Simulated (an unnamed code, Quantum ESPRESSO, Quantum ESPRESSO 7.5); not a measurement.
# Al(100) under a row of overlayers

Wanted: work-function changes of Al(100) along a row of adsorbates.

Calculated with Quantum ESPRESSO 7.5; plane-wave DFT, PBEsol, GBRV ultrasoft pseudopotentials (geometry by the unnamed code with PAW datasets; geometry under PBE).

**Measured values to reproduce.**

“Properties of real metallic surfaces: Effects of density functional semilocality and van der Waals nonlocality” (2017, arxiv:1702.08515) quotes from earlier work for Al (clean (100) face): work function (clean (100) face) 4.32 eV.

Report form: the programs' logs are mostly left out.

## 1. Set-up

The cell holds 5 atoms: 5 Al. Its edges and angles: a = 2.864 Å, b = 2.864 Å, c = 24.100 Å, α = 90.0°, β = 90.0°, γ = 90.0°. It derives from Al. Vacuum lies along c.

This is the clean slab. Each overlayer is one atom a surface cell, set on the hollow site and held there by symmetry.

## 2. Relaxation with the unnamed code, clean face

The geometry comes first, from a plane-wave PAW code, so that the later runs on this slab share one structure.

Contents of input.yaml:

```yaml
crystal:
  lattice:
    - [2.8637824638, 0.0, 0.0]
    - [0.0, 2.8637824638, 0.0]
    - [0.0, 0.0, 24.1]
  atoms:
    - { symbol: Al, position: [0.0, 0.0, 0.3319502075] }
    - { symbol: Al, position: [0.5, 0.5, 0.4159751037] }
    - { symbol: Al, position: [0.0, 0.0, 0.5] }
    - { symbol: Al, position: [0.5, 0.5, 0.5840248963] }
    - { symbol: Al, position: [0.0, 0.0, 0.6680497925] }
kpoints:
  mp_grid: { grid: [8, 8, 1] }
hamiltonian:
  xc: pbe
scf:
  occupations: { method: fermi_dirac, width: 0.1 }
  convergence: { dr2_threshold: 1.0e-08 }
efield:
  axis: 3
  dipole_correction: true
  ramp_position: 0.97
  ramp_width: 0.04
relax:
  f_tol: 0.01
  constraints: [{ sites: [0, 1, 2] }]
output:
  write_potential: true
  write_density: true
  volumetric_format: npy
```

Launch:

```console
dft run input.yaml --threads 2 --pin off --max-ram 4096MiB --backend cpu --events-out ev --progress --plain --runs-dir out
```

Elapsed: 2.5 s, on 2 threads of Intel Xeon 6975P-C (Granite Rapids), shared host; peak memory 0.42 GiB; 4.6 s of CPU time.

Step by step:

| step | energy less that of the first step (eV) | largest force component (eV/Å) |
| --- | --- | --- |
| 1 | 0.0000 | 0.0184 |
| 2 | 0.0000 | 0.0038 |

Forces are held to the 8 operations that the run works with; a distortion that breaks them can't arise in this run.

The relaxed structure:

```xyz
5
Lattice="2.8638 0.0000 0.0000 0.0000 2.8638 0.0000 0.0000 0.0000 24.1000" Properties=species:S:1:pos:R:3
Al    0.0000    0.0000    8.0000
Al    1.4319    1.4319   10.0250
Al    0.0000    0.0000   12.0500
Al    1.4319    1.4319   14.0699
Al    0.0000    0.0000   16.0989
```

 Held were the atoms numbered 1, 2 and 3; the forces quoted are those on the free ones.

Numbers from this step:

```
free energy                     : -2686.5688 eV
energy at zero smearing         : -2686.5259 eV
smearing term TS                : 0.08576 eV
Fermi energy                    : 0.9340 eV
symmetry operations             : 8
work function of the upper face : 4.221 eV
work function of the lower face : 4.223 eV
dipole along the normal         : 7.91e-5 e·Å
```

## 3. SCF with pw.x, clean face

The effective screening medium with bc1 puts vacuum on both sides and removes the images along the normal. The slab must sit about z = 0, symmetry is kept, and the .esm1 file holds the planar potential.

Level of this step: plane-wave DFT, PBEsol, GBRV ultrasoft pseudopotentials (Quantum ESPRESSO 7.5).

Contents of clean.esm.in:

```
&control
  prefix = 'clean.esm'
  outdir = './out'
  pseudo_dir = './pseudo'
  calculation = 'scf'
  tprnfor = .true.
/
&system
  ibrav = 0
  nat = 5
  ntyp = 1
  ecutwfc = 40
  ecutrho = 200
  occupations = 'smearing'
  smearing = 'mv'
  degauss = 0.02
  assume_isolated = 'esm'
  esm_bc = 'bc1'
/
&electrons
  conv_thr = 1e-07
  mixing_beta = 0.4
  electron_maxstep = 120
  mixing_mode = 'local-TF'
/
ATOMIC_SPECIES
  Al  26.9815  al_pbesol_v1.uspp.F.UPF
CELL_PARAMETERS angstrom
  2.86378246380000 0.00000000000000 0.00000000000000
  0.00000000000000 2.86378246380000 0.00000000000000
  0.00000000000000 0.00000000000000 24.10000000000000
ATOMIC_POSITIONS crystal
  Al  0.000000000000 0.000000000000 -0.168027084090
  Al  0.500000000000 0.500000000000 -0.084002187890
  Al  0.000000000000 0.000000000000 0.000022708410
  Al  0.500000000000 0.500000000000 0.083837658866
  Al  0.000000000000 0.000000000000 0.168027084090
K_POINTS automatic
  8 8 1 0 0 0
```

Launch:

```console
OMP_NUM_THREADS=1 mpirun -n 2 pw.x -nk 2 -in clean.esm.in > clean.esm.out
```

Numbers from this step:

- free energy: -452.2257 eV
- Fermi energy: -4.245 eV
- vacuum line at the lower end of the cell, over the Fermi level: 4.246 eV
- vacuum line at the upper end of the cell, over the Fermi level: 4.245 eV

The potential energy, planar mean oscillates, so the rows of the table below give means over windows of 2.01 Å about each position, cut where the curve ends. Its maxima inside the range that stand out by 2 % of the span (Å: eV): -3.0: -2.01, -1.0: -2.00, 1.0: -2.04, 3.0: -1.98. Its minima: -4.0: -11.5, -2.0: -11.7, 0.0: -11.6, 2.0: -11.7, 4.0: -11.5.

Electrostatic potential energy of an electron; zero at the Fermi level. Potential energy, planar mean against z; means over each step:

| z (Å) | potential energy, planar mean (eV) |
| --- | --- |
| -11.05 | 4.25 |
| -9.04 | 4.25 |
| -7.03 | 4.18 |
| -5.02 | -1.86 |
| -3.01 | -6.60 |
| -1.00 | -6.61 |
| 1.01 | -6.64 |
| 3.02 | -6.57 |
| 5.03 | -1.71 |
| 7.04 | 4.18 |
| 9.05 | 4.24 |
| 11.06 | 4.25 |

The vacuum levels are read from the outermost 0.7 Å of the cell on either side.

The run needed 21 iterations to bring the estimated error under 1e-07 Ry; the largest force on any atom, held or free, is 0.08 eV/Å.

Inside the slab this potential holds the local part of the pseudopotentials, which can be repulsive at the nuclei; only its value in the vacuum has a meaning of its own.

## 4. Projected density of states, clean face

projwfc.x splits the states by atom and orbital; the spilling says how much the atomic basis misses.

Contents of clean.pdos.in:

```
&projwfc
  prefix = 'clean.esm'
  outdir = './out'
  filpdos = 'clean.pdos'
  Emin = -12.245
  Emax = -0.245
  DeltaE = 0.1
  ngauss = 0
  degauss = 0.01
/
```

Launch:

```console
OMP_NUM_THREADS=1 mpirun -n 2 projwfc.x -in clean.pdos.in > clean.pdos.out
```

Read from the output:

* spilling of the projection: 0.0147

Projected DOS an atom over height of the atomic layer and energy from the Fermi level. Columns are the atomic layers from the bottom up.

Values in states/eV, 22 rows by 5 columns, each cell a mean:
```
0.561 0.272 0.451 0.272 0.561
0.465 0.406 0.337 0.408 0.465
0.484 0.432 0.301 0.431 0.483
0.607 0.472 0.248 0.471 0.604
0.319 0.188 0.384 0.188 0.321
0.497 0.476 0.572 0.476 0.497
0.560 0.284 0.440 0.284 0.561
0.709 0.413 0.381 0.413 0.712
0.260 0.260 0.200 0.260 0.259
0.326 0.273 0.208 0.273 0.325
0.547 0.575 0.436 0.575 0.546
0.336 0.219 0.322 0.220 0.338
0.482 0.465 0.700 0.466 0.484
0.180 0.211 0.099 0.210 0.178
0.217 0.157 0.169 0.157 0.218
0.342 0.464 0.353 0.463 0.340
0.248 0.234 0.266 0.235 0.250
0.300 0.390 0.476 0.391 0.301
0.124 0.197 0.156 0.197 0.123
0.191 0.215 0.175 0.216 0.192
0.219 0.325 0.251 0.325 0.219
0.129 0.191 0.143 0.191 0.129
```
Columns: height of the atomic layer (Å) from -4.05 to 4.05; rows upwards: energy from the Fermi level (eV) from -8.00 to 1.40.

The atomic orbitals miss 1.5 % of the occupied states; for empty states the projections can miss much more.

## 5. Relaxation with the unnamed code, N overlayer

Level of this step: plane-wave DFT, PBE, unnamed-code PAW (unnamed code).

System of this step: Al(100), 5 layers, one monolayer of N on hollow sites. The cell holds 6 atoms: 5 Al and 1 N. Cell: a = 2.864 Å, b = 2.864 Å, c = 27.100 Å, α = 90.0°, β = 90.0°, γ = 90.0°. It derives from Al. Vacuum lies along c.

input.yaml, the sections that differ from step 2:

```yaml
crystal:
  lattice:
    - [2.8637824638, 0.0, 0.0]
    - [0.0, 2.8637824638, 0.0]
    - [0.0, 0.0, 27.1]
  atoms:
    - { symbol: Al, position: [0.0, 0.0, 0.3062730627] }
    - { symbol: Al, position: [0.5, 0.5, 0.38099631] }
    - { symbol: Al, position: [0.0, 0.0, 0.4557195572] }
    - { symbol: Al, position: [0.5, 0.5, 0.5304428044] }
    - { symbol: Al, position: [0.0, 0.0, 0.6051660517] }
    - { symbol: "N", position: [0.5, 0.5, 0.6312585528] }
# kpoints, hamiltonian, scf, efield, relax, output: as in step 2
```

Launch:

```console
dft run input.yaml --threads 2 --pin off --max-ram 4096MiB --backend cpu --events-out ev --progress --plain --runs-dir out
```

Elapsed: 7.6 s, on 2 threads; peak memory 0.45 GiB; 14 s of CPU time.

Step by step:

| step | energy less that of the first step (eV) | largest force component (eV/Å) |
| --- | --- | --- |
| 1 | 0.0000 | 3.7734 |
| 2 | -1.0752 | 1.9236 |
| 3 | -1.3187 | 0.0962 |
| 4 | -1.3245 | 0.0550 |
| 5 | -1.3249 | 0.0051 |

Forces are held to the 8 operations that the run works with; a distortion that breaks them can't arise in this run.

The atoms that moved most (Å):

| atom | dx | dy | dz | length |
| --- | --- | --- | --- | --- |
| N6 | 0.000 | 0.000 | -0.489 | 0.489 |
| Al5 | 0.000 | 0.000 | 0.125 | 0.125 |
| Al4 | 0.000 | 0.000 | 0.041 | 0.041 |

Final coordinates:

```xyz
6
Lattice="2.8638 0.0000 0.0000 0.0000 2.8638 0.0000 0.0000 0.0000 27.1000" Properties=species:S:1:pos:R:3
Al    0.0000    0.0000    8.3000
Al    1.4319    1.4319   10.3250
Al    0.0000    0.0000   12.3500
Al    1.4319    1.4319   14.4159
Al    0.0000    0.0000   16.5251
N     1.4319    1.4319   16.6180
```

The relaxation lowers the energy by 221 meV an atom. Held were the atoms numbered 1, 2 and 3; the forces quoted are those on the free ones.

This step gave:

| Quantity | Value |
| --- | --- |
| free energy | -3071.9699 eV |
| energy at zero smearing | -3071.9452 eV |
| smearing term TS | 0.04925 eV |
| Fermi energy | 1.078 eV |
| work function of the upper face | 3.090 eV |
| work function of the lower face | 4.385 eV |
| dipole along the normal | 0.05869 e·Å |

## 6. Self-consistent run, N overlayer

Level of this step: plane-wave DFT, PBEsol, GBRV ultrasoft pseudopotentials (Quantum ESPRESSO 7.5).

Contents of N.esm.in:

```
&control
  prefix = 'N.esm'
  outdir = './out'
  pseudo_dir = './pseudo'
  calculation = 'scf'
  tprnfor = .true.
/
&system
  ibrav = 0
  nat = 6
  ntyp = 2
  ecutwfc = 40
  ecutrho = 200
  occupations = 'smearing'
  smearing = 'mv'
  degauss = 0.02
  assume_isolated = 'esm'
  esm_bc = 'bc1'
/
&electrons
  conv_thr = 1e-07
  mixing_beta = 0.4
  electron_maxstep = 120
  mixing_mode = 'local-TF'
/
ATOMIC_SPECIES
  Al  26.9815  al_pbesol_v1.uspp.F.UPF
  N   14.0070  n_pbesol_v1.2.uspp.F.UPF
CELL_PARAMETERS angstrom
  2.86378246380000 0.00000000000000 0.00000000000000
  0.00000000000000 2.86378246380000 0.00000000000000
  0.00000000000000 0.00000000000000 27.10000000000000
ATOMIC_POSITIONS crystal
  Al  0.000000000000 0.000000000000 -0.153469268413
  Al  0.500000000000 0.500000000000 -0.078746021113
  Al  0.000000000000 0.000000000000 -0.004022773913
  Al  0.500000000000 0.500000000000 0.072211050560
  Al  -0.000000000000 0.000000000000 0.150040472944
  N   0.500000000000 0.500000000000 0.153469268413
K_POINTS automatic
  8 8 1 0 0 0
```

Launch:

```console
OMP_NUM_THREADS=1 mpirun -n 2 pw.x -nk 2 -in N.esm.in > N.esm.out
```

This step gave:

* free energy: -727.2089 eV
* Fermi energy: -3.844 eV
* vacuum line at the lower end of the cell, over the Fermi level: 4.481 eV
* vacuum line at the upper end of the cell, over the Fermi level: 3.207 eV

The potential energy, planar mean oscillates, so the rows of the table below give means over windows of 2.03 Å about each position, cut where the curve ends. Its maxima inside the range that stand out by 2 % of the span (Å: eV): -3.2: -1.88, -1.1: -1.69, 0.9: -1.59, 3.0: -1.97. Its minima: -4.2: -11.3, -2.1: -11.4, -0.1: -11.3, 1.9: -11.4, 4.2: -21.9.

Electrostatic potential energy of an electron; zero at the Fermi level. Table of potential energy, planar mean by z; means over each step:

| z (Å) | potential energy, planar mean (eV) |
| --- | --- |
| -12.54 | 4.48 |
| -10.51 | 4.48 |
| -8.48 | 4.48 |
| -6.45 | 4.09 |
| -4.42 | -5.54 |
| -2.39 | -6.43 |
| -0.36 | -6.34 |
| 1.67 | -6.42 |
| 3.70 | -10.5 |
| 5.73 | 1.49 |
| 7.76 | 3.20 |
| 9.79 | 3.21 |
| 11.82 | 3.21 |

The covered face stands at 3.21 eV against 4.25 eV when clean.

Inside the slab this potential holds the local part of the pseudopotentials, which can be repulsive at the nuclei; only its value in the vacuum has a meaning of its own.

## 7. Projections on atomic orbitals, N overlayer

Contents of N.pdos.in:

```
&projwfc
  prefix = 'N.esm'
  outdir = './out'
  filpdos = 'N.pdos'
  Emin = -11.844
  Emax = 0.156
  DeltaE = 0.1
  ngauss = 0
  degauss = 0.01
/
```

Launch:

```console
OMP_NUM_THREADS=1 mpirun -n 2 projwfc.x -in N.pdos.in > N.pdos.out
```

This step gave:

| Item | Value |
| --- | --- |
| spilling of the projection | 0.0139 |

Projected DOS an atom over height of the atomic layer and energy from the Fermi level. Columns are the atomic layers from the bottom up.

Values in states/eV, 22 rows by 5 columns, each cell a mean:
```
0.485 0.306 0.428 0.251 0.214
0.482 0.435 0.369 0.470 0.110
0.541 0.348 0.313 0.478 0.191
0.331 0.279 0.198 0.265 0.138
0.752 0.617 0.726 0.552 0.202
0.479 0.299 0.407 0.329 0.156
0.435 0.262 0.235 0.345 0.110
0.272 0.273 0.215 0.248 0.066
0.640 0.433 0.318 0.466 0.136
0.459 0.359 0.417 0.305 0.358
0.387 0.248 0.282 0.221 0.429
0.353 0.536 0.517 0.288 0.589
0.292 0.267 0.337 0.347 0.627
0.266 0.208 0.200 0.280 0.508
0.273 0.283 0.302 0.282 0.217
0.337 0.327 0.332 0.359 0.608
0.224 0.347 0.331 0.264 0.331
0.157 0.239 0.249 0.208 0.465
0.253 0.243 0.211 0.274 0.463
0.183 0.290 0.254 0.207 0.325
0.158 0.242 0.171 0.205 0.389
0.153 0.280 0.235 0.182 0.252
```
Columns: height of the atomic layer (Å) from -4.16 to 4.11; rows upwards: energy from the Fermi level (eV) from -8 to 1.5.

The atomic orbitals miss 1.4 % of the occupied states; for empty states the projections can miss much more.

## 8. Geometry from the unnamed code, P overlayer

Level of this step: plane-wave DFT, PBE, unnamed-code PAW (unnamed code).

System of this step: Al(100), 5 layers, one monolayer of P on hollow sites. The cell holds 6 atoms: 5 Al and 1 P. Cell: a = 2.864 Å, b = 2.864 Å, c = 27.100 Å, α = 90.0°, β = 90.0°, γ = 90.0°. It derives from Al. Vacuum lies along c.

input.yaml is the input of step 5 with these lines changed:

```diff
@@ -11,3 +11,3 @@
     - { symbol: Al, position: [0.0, 0.0, 0.6051660517] }
-    - { symbol: "N", position: [0.5, 0.5, 0.6312585528] }
+    - { symbol: P, position: [0.5, 0.5, 0.6438283241] }
 kpoints:
```

Launch:

```console
dft run input.yaml --threads 2 --pin off --max-ram 4096MiB --backend cpu --events-out ev --progress --plain --runs-dir out
```

The job ended after 8.2 s (2 threads; peak memory 0.45 GiB).

Step by step:

| step | energy less that of the first step (eV) | largest force component (eV/Å) |
| --- | --- | --- |
| 1 | 0.0000 | 2.8788 |
| 2 | -0.4102 | 1.7999 |
| 3 | -0.7033 | 0.5838 |
| 4 | -0.7491 | 0.0780 |
| 5 | -0.7511 | 0.0068 |

The atoms that moved most (Å):

| atom | dx | dy | dz | length |
| --- | --- | --- | --- | --- |
| P6 | 0.000 | 0.000 | 0.607 | 0.607 |
| Al5 | 0.000 | 0.000 | 0.039 | 0.039 |
| Al4 | 0.000 | 0.000 | 0.020 | 0.020 |

The relaxation lowers the energy by 125 meV an atom. Held were the atoms numbered 1, 2 and 3; the forces quoted are those on the free ones.

Numbers from this step:

| Item | Value |
| --- | --- |
| free energy | -3442.2133 eV |
| energy at zero smearing | -3442.1710 eV |
| smearing term TS | 0.08449 eV |
| Fermi energy | 1.069 eV |
| work function of the upper face | 5.001 eV |
| work function of the lower face | 4.261 eV |
| dipole along the normal | -0.03355 e·Å |

## 9. SCF with pw.x, P overlayer

Level of this step: plane-wave DFT, PBEsol, GBRV ultrasoft pseudopotentials (Quantum ESPRESSO 7.5).

Contents of P.esm.in:

```
&control
  prefix = 'P.esm'
  outdir = './out'
  pseudo_dir = './pseudo'
  calculation = 'scf'
  tprnfor = .true.
/
&system
  ibrav = 0
  nat = 6
  ntyp = 2
  ecutwfc = 40
  ecutrho = 200
  occupations = 'smearing'
  smearing = 'mv'
  degauss = 0.02
  assume_isolated = 'esm'
  esm_bc = 'bc1'
/
&electrons
  conv_thr = 1e-07
  mixing_beta = 0.4
  electron_maxstep = 120
  mixing_mode = 'local-TF'
/
ATOMIC_SPECIES
  Al  26.9815  al_pbesol_v1.uspp.F.UPF
  P   30.9738  p_pbesol_v1.5.uspp.F.UPF
CELL_PARAMETERS angstrom
  2.86378246380000 0.00000000000000 0.00000000000000
  0.00000000000000 2.86378246380000 0.00000000000000
  0.00000000000000 0.00000000000000 27.10000000000000
ATOMIC_POSITIONS crystal
  Al  0.000000000000 0.000000000000 -0.179982733275
  Al  0.500000000000 0.500000000000 -0.105259485975
  Al  0.000000000000 0.000000000000 -0.030536238775
  Al  0.500000000000 0.500000000000 0.044936157757
  Al  0.000000000000 0.000000000000 0.120333324784
  P   0.500000000000 0.500000000000 0.179982733275
K_POINTS automatic
  8 8 1 0 0 0
```

Launch:

```console
OMP_NUM_THREADS=1 mpirun -n 2 pw.x -nk 2 -in P.esm.in > P.esm.out
```

This step gave:

| Quantity | Value |
| --- | --- |
| free energy | -662.8335 eV |
| Fermi energy | -4.682 eV |
| vacuum line at the lower end of the cell, over the Fermi level | 4.314 eV |
| vacuum line at the upper end of the cell, over the Fermi level | 5.050 eV |

The potential energy, planar mean oscillates, so the rows of the table below give means over windows of 2.03 Å about each position, cut where the curve ends. Its maxima inside the range that stand out by 2 % of the span (Å: eV): -3.8: -2.00, -1.8: -1.80, 0.2: -1.81, 2.3: -1.75, 4.1: -5.15. Its minima: -4.9: -11.4, -2.8: -11.6, -0.8: -11.4, 1.2: -11.6, 3.3: -11.8, 4.9: -15.7.

Electrostatic potential energy of an electron; zero at the Fermi level. The potential energy, planar mean by z; means over each step:

| z (Å) | potential energy, planar mean (eV) |
| --- | --- |
| -12.54 | 4.31 |
| -10.51 | 4.31 |
| -8.48 | 4.30 |
| -6.45 | 2.19 |
| -4.42 | -6.51 |
| -2.39 | -6.53 |
| -0.36 | -6.45 |
| 1.67 | -6.52 |
| 3.70 | -9.04 |
| 5.73 | -2.74 |
| 7.76 | 5.02 |
| 9.79 | 5.05 |
| 11.82 | 5.05 |

The covered face stands at 5.05 eV against 4.25 eV when clean.

Inside the slab this potential holds the local part of the pseudopotentials, which can be repulsive at the nuclei; only its value in the vacuum has a meaning of its own.

## 10. Projected density of states, P overlayer

Contents of P.pdos.in:

```
&projwfc
  prefix = 'P.esm'
  outdir = './out'
  filpdos = 'P.pdos'
  Emin = -12.682
  Emax = -0.682
  DeltaE = 0.1
  ngauss = 0
  degauss = 0.01
/
```

Launch:

```console
OMP_NUM_THREADS=1 mpirun -n 2 projwfc.x -in P.pdos.in > P.pdos.out
```

Numbers from this step:

| Quantity | Value |
| --- | --- |
| spilling of the projection | 0.0156 |

Projected DOS an atom over height of the atomic layer and energy from the Fermi level. Columns are the atomic layers from the bottom up.

Ten even steps from '_' (0.06 states/eV) to '@' (0.98 states/eV), each cell a mean:
```
..______..==
**====----::
==--::==--++
++::::----++
--------..**
----==--..==
**::------**
==----==..++
--::..::__==
--==::==..--
==----==--@@
::::--....==
--======::++
....__::..--
....__....::
--========**
..........::
::====--::==
__________..
::--::--....
__..__....::
__::::..____
```
Columns: height of the atomic layer (Å) from -4.88 to 4.88 (not evenly spaced); rows upwards: energy from the Fermi level (eV) from -8.00 to 1.50.

The atomic orbitals miss 1.6 % of the occupied states; for empty states the projections can miss much more.

## 11. Relaxation with the unnamed code, As overlayer

Level of this step: plane-wave DFT, PBE, unnamed-code PAW (unnamed code).

System of this step: Al(100), 5 layers, one monolayer of As on hollow sites. The cell holds 6 atoms: 5 Al and 1 As. Its edges and angles: a = 2.864 Å, b = 2.864 Å, c = 27.100 Å, α = 90.0°, β = 90.0°, γ = 90.0°. It derives from Al. Vacuum lies along c.

input.yaml is the input of step 8 with these lines changed:

```diff
@@ -11,3 +11,3 @@
     - { symbol: Al, position: [0.0, 0.0, 0.6051660517] }
-    - { symbol: P, position: [0.5, 0.5, 0.6438283241] }
+    - { symbol: As, position: [0.5, 0.5, 0.6526999005] }
 kpoints:
```

Launch:

```console
dft run input.yaml --threads 2 --pin off --max-ram 4096MiB --backend cpu --events-out ev --progress --plain --runs-dir out
```

Run time: 9.9 s. Hardware: 2 threads; peak memory 0.48 GiB.

Step by step:

| step | energy less that of the first step (eV) | largest force component (eV/Å) |
| --- | --- | --- |
| 1 | 0.0000 | 3.1204 |
| 2 | -0.5460 | 1.7744 |
| 3 | -0.8605 | 0.5947 |
| 4 | -0.9040 | 0.1548 |
| 5 | -0.9093 | 0.0207 |
| 6 | -0.9093 | 0.0008 |

The atoms that moved most (Å):

| atom | dx | dy | dz | length |
| --- | --- | --- | --- | --- |
| As6 | 0.000 | 0.000 | 0.600 | 0.600 |
| Al5 | 0.000 | 0.000 | -0.063 | 0.063 |
| Al4 | 0.000 | 0.000 | -0.019 | 0.019 |

The relaxation lowers the energy by 152 meV an atom. Held were the atoms numbered 1, 2 and 3; the forces quoted are those on the free ones.

Numbers from this step:

- free energy: -7542.8523 eV
- energy at zero smearing: -7542.8117 eV
- smearing term TS: 0.08120 eV
- Fermi energy: 1.730 eV
- work function of the upper face: 4.377 eV
- work function of the lower face: 4.238 eV
- dipole along the normal: -0.006307 e·Å

[end of part 1 of 2]

[Logs are printed without paths, hosts, clocks, repeated set-up lines and the standing remarks that a program may print on its own settings, such as how far it seeks lower states.]

[Hosts, paths, dates, database ids (printed as entryN), source tags and the programs' standing remarks are cut or masked in the printed files.]

[Maps of the electrostatic potential energy from the unnamed code leave out the sawtooth potential of an applied field or a dipole correction, so their vacuum need not be flat; planar profiles and work functions include it.]
